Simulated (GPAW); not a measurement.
Computed results, one entry a study.

### CaS (Oldhamite): G0W0 with GPAW, start to end

The structure is cubic, space group Fm-3m (No. 225). The conventional cell has a = 5.686 Å, b = 5.686 Å, c = 5.686 Å, α = 90.00°, β = 90.00°, γ = 90.00°. Ca has 6 S at 2.84 Å nearest. Nearest to S lie 6 Ca at 2.84 Å. Farther neighbours and most contacts between anions are not listed.

```xyz
2
Lattice="0.0000 2.8430 2.8430 2.8430 0.0000 2.8430 2.8430 2.8430 0.0000" Properties=species:S:1:pos:R:3 pbc="T T T"
Ca    0.0000    0.0000    0.0000
S     2.8430    2.8430    2.8430
```

| Quantity | Value |
| --- | --- |
| method | DFT, LDA, plane waves, PAW (and 1 further level or step) |
| program | GPAW 26.7.0 |
| settings of one run | cutoff 450 eV, GPAW PAW setups 1.2.1 data release, 4×4×4 k-mesh, nbands 422 |
| cost | 4 runs, 47 s in all on 4 MPI ranks of Arm Neoverse V2, shared host (the runs of this entry) |
| notes | The database entry behind the starting cell differs from later determinations by our own check (0.1 to 0.3 % short, probably kX units). The cell and positions come from the Crystallography Open Database and are kept as given unless a step says otherwise. Bands and cutoff are finite, so the gap is not at the basis limit. The miss can reach some tenths of an eV and take either sign; the mesh is an error of its own. The 4×4×4 mesh is coarse for this cell, which bears on the long-range parts of exchange and screening. |
| LDA gap | 2.16 eV, indirect |
| G0W0 gap on the mesh | 4.17 eV |
| GW settings | 4×4×4 mesh, 191 bands, screening to 150 eV, Godby-Needs plasmon pole |
| known limits | not at the basis limit; coarse k mesh |

G0W0 moves the gap on the mesh from 2.16 eV to 4.17 eV (+2.01 eV), with Z of 0.78 and 0.82 at the edges. Only 2 of the mesh's irreducible points were corrected, so a valley elsewhere could overtake.

[Paths, hosts, dates, memory and timing lines, banners, echoed tables and standing remarks are left out of the program output.]

[Logs are printed without paths, hosts, clocks, repeated set-up lines and the standing remarks that a program may print on its own settings, such as how far it seeks lower states.]

[Runs of the session that timed out or met a known fault of the program may be left out.]

[Hosts, paths, dates, database ids (printed as entryN), source tags and the programs' standing remarks are cut or masked in the printed files.]
